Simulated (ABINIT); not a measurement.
Rb3Sb (Fm-3m), treated twice.

```xyz
4
Lattice="0.0000 4.4316 4.4316 4.4316 0.0000 4.4316 4.4316 4.4316 0.0000" Properties=species:S:1:pos:R:3 pbc="T T T"
Rb    0.0000    0.0000    0.0000
Rb    6.6474    6.6474    6.6474
Rb    2.2158    2.2158    2.2158
Sb    4.4316    4.4316    4.4316
```

The cell and positions are those that the Materials Project relaxed with its own functionals (PBE, PBE+U or r2SCAN), kept fixed. Spin-orbit coupling is left out unless a run names it.

The first (ABINIT, G0W0 on LDA, norm-conserving files, 2×2×2 mesh, 140 bands, screening to 106.1 eV, Godby-Needs plasmon pole) moved the gap on the mesh from 0.27 eV to 0.90 eV.

Question: What gap does the second give (ABINIT, evGW0 on LDA, norm-conserving files, 2×2×2 mesh, 140 bands, screening to 106.1 eV, Godby-Needs plasmon pole, carried to self-consistency)?

0.97 eV, that is +0.08 eV from the first. Updating the levels in G widens the gap a little.

The 2×2×2 mesh is coarse for this cell, which bears on the long-range parts of exchange and screening.

On this mesh the RPA ε∞ passes 90, more than nearly any semiconductor shows; a coarse mesh does this where one point with a narrow direct gap carries much weight. The screening is then too strong, and the G0W0 gap should not be taken as the material's.

Wall times in the study that this comes from, which may hold more runs than are used here (ABINIT, LDA, Rb3Sb, 4 atoms, cutoff 40 Ha), all on 8 MPI ranks of Arm Neoverse V2, shared host:

| run | k-mesh | bands | screening cutoff | frequencies | runs | wall time |
| --- | --- | --- | --- | --- | --- | --- |
| SCF | 4×4×4 | – | – | – | 1 | 25 s |
| states at fixed density | 2×2×2 | 154 | – | – | 1 | 73 s |
| screening | 2×2×2 | 140 | 3.9 Ha | plasmon pole | 1 | 16 s |
| G0W0 self-energy | 2×2×2 | 140 | 3.9 Ha | plasmon pole | 1 | 8.4 s |
| evGW0 self-energy, one cycle | 2×2×2 | 140 | 3.9 Ha | plasmon pole | 4 | 20 s each |

Each time is that of one step. Some steps read the files of earlier runs, which need not all be listed here.

[Paths, hosts, dates, memory and timing lines, banners, echoed tables and standing remarks are left out of the program output.]

[Logs are printed without paths, hosts, clocks, repeated set-up lines and the standing remarks that a program may print on its own settings, such as how far it seeks lower states.]

[Runs of the session that timed out or met a known fault of the program may be left out.]

[Hosts, paths, dates, database ids (printed as entryN), source tags and the programs' standing remarks are cut or masked in the printed files.]

[G0W0 gaps are taken among the corrected bands and points alone; a level outside them can change the order at an edge.]

[Where the unnamed code stands beside ABINIT at settings called matched, ABINIT's density can come from a denser mesh and the files from another edition; pairs whose starting gaps differed by over 0.03 eV were left out, so agreement reads better than it is.]
